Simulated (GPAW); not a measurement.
## Optical response of Cu

Aim: the dielectric function of Cu, and the optical constants that follow from it.

Method: DFT, PBE, plane-wave PAW (GPAW data sets), scalar-relativistic, RPA, optical limit, in GPAW 26.7.0.

**1. Set-up**

The structure is cubic, space group Fm-3m (No. 225). Conventional cell: a = 3.615 Å, b = 3.615 Å, c = 3.615 Å, α = 90.00°, β = 90.00°, γ = 90.00°. Nearest to Cu lie 12 Cu at 2.56 Å.

Coordinates:

```xyz
1
Lattice="0.0000 1.8075 1.8075 1.8075 0.0000 1.8075 1.8075 1.8075 0.0000" Properties=species:S:1:pos:R:3 pbc="T T T"
Cu    0.0000    0.0000    0.0000
```

**2. Dielectric function, RPA**

Local fields let the induced charge screen the field inside the cell, which as a rule lowers ε, most along directions where the density is uneven.

df.py

```python
from gpaw.response.df import DielectricFunction

df = DielectricFunction('full.gpw', frequencies={'type': 'nonlinear', 'domega0': 0.03, 'omega2': 8},
                        ecut=50,
                        eta=0.15,
                        nbands=15,
                        rate=0.05,
                        txt='df.txt')
for direction in ['x']:
    df.get_dielectric_function(xc='RPA', direction=direction, filename=f'df_{direction}.csv')
```

Started as:

```bash
> OMP_NUM_THREADS=1 python df.py
```

Numbers of over 12 decimals in the logs are rounded to 6 here.

The program printed:

```text
Using integrator: PointIntegrator
NonLinearFrequencyDescriptor(from 0.000 to 58.501 eV, 485 points)
Nonperiodic BCs:  [False False False]
Using integrator: PointIntegrator
NonLinearFrequencyDescriptor(from 0.000 to 58.501 eV, 485 points)
Nonperiodic BCs:  [False False False]
Using integrator: PointIntegrator

Calculating chi0 body with:
    Ground state adapter containing:
    Number of spins: 1
    Number of kpoints: 13824
    Number of irreducible kpoints: 413
    Number of completely occupied states: 5
    Number of partially occupied states: 6

    Linear response parametrization:
    q_c: [0.0, 0.0, 0.0]
    Number of frequency points: 485
    Planewave cutoff: 50.0
    Number of bands: 15
    Number of planewaves: 15
    Broadening (eta): 0.15

Integrating chi0 body.

Symmetries of q_c:
    Direct symmetries (Uq -> q): 48
    Indirect symmetries (TUq -> q): 0
In total 48 allowed symmetries.

413 groups of equivalent kpoints. 97.012442% reduction.

Integral kind: spectral function

Calculating chi0 optical extensions with:
    Ground state adapter containing:
    Number of spins: 1
    Number of kpoints: 13824
    Number of irreducible kpoints: 413
    Number of completely occupied states: 5
    Number of partially occupied states: 6

    Linear response parametrization:
    Number of frequency points: 485
    Planewave cutoff: 50.0
    Number of bands: 15
    Number of planewaves: 15
    Broadening (eta): 0.15
Integrating chi0 head and wings.

Symmetries of q_c:
    Direct symmetries (Uq -> q): 48
    Indirect symmetries (TUq -> q): 0
In total 48 allowed symmetries.

413 groups of equivalent kpoints. 97.012442% reduction.

Integral kind: spectral function wings

Calculating drude chi0 with:
    Number of frequency points:485
    Plasma frequency decay rate: 0.05 eV

    Ground state adapter containing:
    Number of spins: 1
    Number of kpoints: 13824
    Number of irreducible kpoints: 413
    Number of completely occupied states: 5
    Number of partially occupied states: 6

Symmetries of q_c:
    Direct symmetries (Uq -> q): 48
    Indirect symmetries (TUq -> q): 0
In total 48 allowed symmetries.

413 groups of equivalent kpoints. 97.012442% reduction.

Integral kind: intraband
Plasma frequency:
[[8.52+0.j 0.  +0.j 0.  -0.j]
 [0.  +0.j 8.52+0.j 0.  +0.j]
 [0.  +0.j 0.  +0.j 8.52+0.j]]
```

The job ended after 9.6 s (1 thread of Intel Xeon Platinum 8375C at 2.90GHz (Ice Lake), shared host; peak memory 0.2 GiB).

Read-outs, printed or worked out from the files:

- main peak of the optical conductivity above 1 eV, first axis: 4.890 eV

The Im ε, E ∥ x has structure finer than the step of the table below, so its rows give means over 0.5 eV, whole bins alone (the curve runs from 0.305 to 14.0 eV). Peaks (eV: height): 2.13: 7.09, 2.94: 6.72, 4.07: 6.63, 4.89: 6.97.

Im ε, E ∥ x against photon energy; means over each step:

photon energy (eV), Im ε, E ∥ x and a bar from the least value:
```
      1.0          9 ##############################
      1.5          4 ###########
      2.0          7 ######################
      2.5          6 #####################
      3.0          6 #####################
      3.5          6 #################
      4.0          6 ####################
      4.5          6 #################
      5.0          6 ####################
      5.5          5 #############
      6.0          3 #########
      6.5          3 #######
      7.0          3 ######
      7.5          3 #####
      8.0          2 ####
      8.5          2 ###
      9.0          2 ###
      9.5          2 ##
     10.0          2 #
     10.5          2 #
     11.0          1 
     11.5          1 
     12.0          2 
     12.5          1 
     13.0          1 
     13.5          1
```

Table of Re ε, E ∥ x by photon energy:

| photon energy (eV) | Re ε, E ∥ x |
| --- | --- |
| 0.5 | -275 |
| 1.0 | -63.8 |
| 1.5 | -22.0 |
| 2.0 | -8.98 |
| 2.5 | -5.56 |
| 3.0 | -3.10 |
| 3.5 | -2.26 |
| 4.0 | -0.776 |
| 4.5 | -0.435 |
| 5.0 | -2.17 |
| 5.5 | -2.18 |
| 6.0 | -1.77 |
| 6.5 | -1.22 |
| 7.0 | -0.750 |
| 7.5 | -1.01 |
| 8.0 | -0.836 |
| 8.5 | -0.614 |
| 9.0 | -0.500 |
| 9.5 | -0.425 |
| 10.0 | -0.257 |
| 10.5 | -0.0656 |
| 11.0 | -0.0116 |
| 11.5 | 0.124 |
| 12.0 | 0.205 |
| 12.5 | 0.156 |
| 13.0 | 0.201 |
| 13.5 | 0.0787 |

Values under 1 per cm are given as 1. Absorption coefficient, E ∥ x against photon energy:

| photon energy (eV) | absorption coefficient, E ∥ x (1/cm) |
| --- | --- |
| 0.492 | 8.4e5 |
| 1.010 | 8.1e5 |
| 1.486 | 7.2e5 |
| 1.985 | 6.4e5 |
| 2.508 | 6.7e5 |
| 3.018 | 7.0e5 |
| 3.510 | 7.1e5 |
| 3.980 | 7.6e5 |
| 4.516 | 7.7e5 |
| 4.981 | 1.1e6 |
| 5.515 | 1.1e6 |
| 6.021 | 1.0e6 |
| 6.494 | 1.0e6 |
| 6.985 | 9.6e5 |
| 7.496 | 1.1e6 |
| 8.026 | 1.0e6 |
| 8.516 | 1.0e6 |
| 9.023 | 1.1e6 |
| 9.483 | 1.0e6 |
| 10.026 | 9.7e5 |
| 10.519 | 9.7e5 |
| 11.029 | 9.6e5 |
| 11.479 | 9.4e5 |
| 12.023 | 1.0e6 |
| 12.504 | 1.0e6 |
| 13.000 | 1.0e6 |
| 13.512 | 1.1e6 |

The loss function −Im 1/ε at q → 0, E ∥ x by energy loss; read off at these points:

energy loss (eV), loss function −Im 1/ε at q → 0, E ∥ x and a bar:
```
     0.50      0.001 
     1.00      0.002 
     1.50      0.007 
     2.00      0.053 ##
     2.50      0.089 ###
     3.00      0.123 #####
     3.50      0.159 ######
     4.00      0.153 ######
     4.50      0.189 #######
     5.00      0.139 #####
     5.50      0.180 #######
     6.00      0.232 #########
     6.50      0.275 ###########
     7.00      0.329 #############
     7.50      0.323 #############
     8.00      0.375 ###############
     8.50      0.433 #################
     9.00      0.442 #################
     9.50      0.531 #####################
    10.00      0.622 ########################
    10.50      0.631 #########################
    11.00      0.683 ###########################
    11.40      0.710 ############################
    11.50      0.703 ###########################
    12.00      0.627 ########################
    12.50      0.703 ###########################
    13.00      0.702 ###########################
    13.50      0.686 ###########################
    13.77      0.771 ##############################
```

The refractive index n and extinction k by photon energy:

```csv
photon energy (eV),n,k
0.5,1.72,16.7
1.0,0.472,8.00
1.5,0.375,4.70
2.0,1.04,3.17
2.5,1.21,2.65
3.0,1.46,2.29
3.5,1.33,2.01
4.0,1.69,1.91
4.5,1.56,1.69
5.0,1.52,2.12
5.5,1.19,1.90
6.0,1.01,1.67
6.5,1.04,1.52
7.0,1.05,1.36
7.5,0.972,1.40
8.0,0.917,1.29
8.5,0.897,1.19
9.0,0.924,1.16
9.5,0.839,1.06
10.0,0.815,0.960
10.5,0.871,0.908
11.0,0.852,0.859
11.5,0.878,0.804
12.0,0.945,0.829
12.5,0.886,0.793
13.0,0.898,0.778
13.5,0.876,0.830
```

From ε follow the optical constants at some laser and lamp lines:

```
wavelength (nm)     n       k  R (%)     1/α
           1550  0.70  10.233   97.4   12 nm
            800  0.41   4.452   92.5   14 nm
            633  0.99   3.249   72.7   16 nm
            450  1.34   2.314   50.5   15 nm
            365  1.37   2.110   45.6   14 nm
            248  1.52   2.118   43.9  9.3 nm
            193  1.04   1.532   36.0   10 nm
```

In reflection the computed colour is faintly yellow: x = 0.337, y = 0.352, luminous reflectivity 64 %.

**3. What came out**

```yaml
main_peak_of_the_optical_conductivity_above_1_ev_first_axis: 4.89 eV
```

What this shows: At this level (PBE, RPA) Cu is a metal; it reflects 64 % at 550 nm. In reflection the computed colour is faintly yellow: x = 0.337, y = 0.352, luminous reflectivity 64 %. The carriers' damping of 0.05 eV is typed, not computed; it shapes the response at the lowest energies. The sum runs over mesh points, so small or evenly spaced maxima can still be ripples of the mesh. In this version of GPAW the matrix elements of the optical limit are incomplete, which can lower ε − 1 by up to a tenth where first-row anions or d states rule, and shift it by more in d metals. GPAW's carrier term has the form −ωp²/(ω + i·rate)², which damps like twice the rate and fails at low energy, so the curves leave the lowest energies out.

[Machine, clock and banner lines and Python warnings are left out of the logs.]

[Logs are printed without paths, hosts, clocks, repeated set-up lines and the standing remarks that a program may print on its own settings, such as how far it seeks lower states.]

[Hosts, paths, dates, database ids (printed as entryN), source tags and the programs' standing remarks are cut or masked in the printed files.]
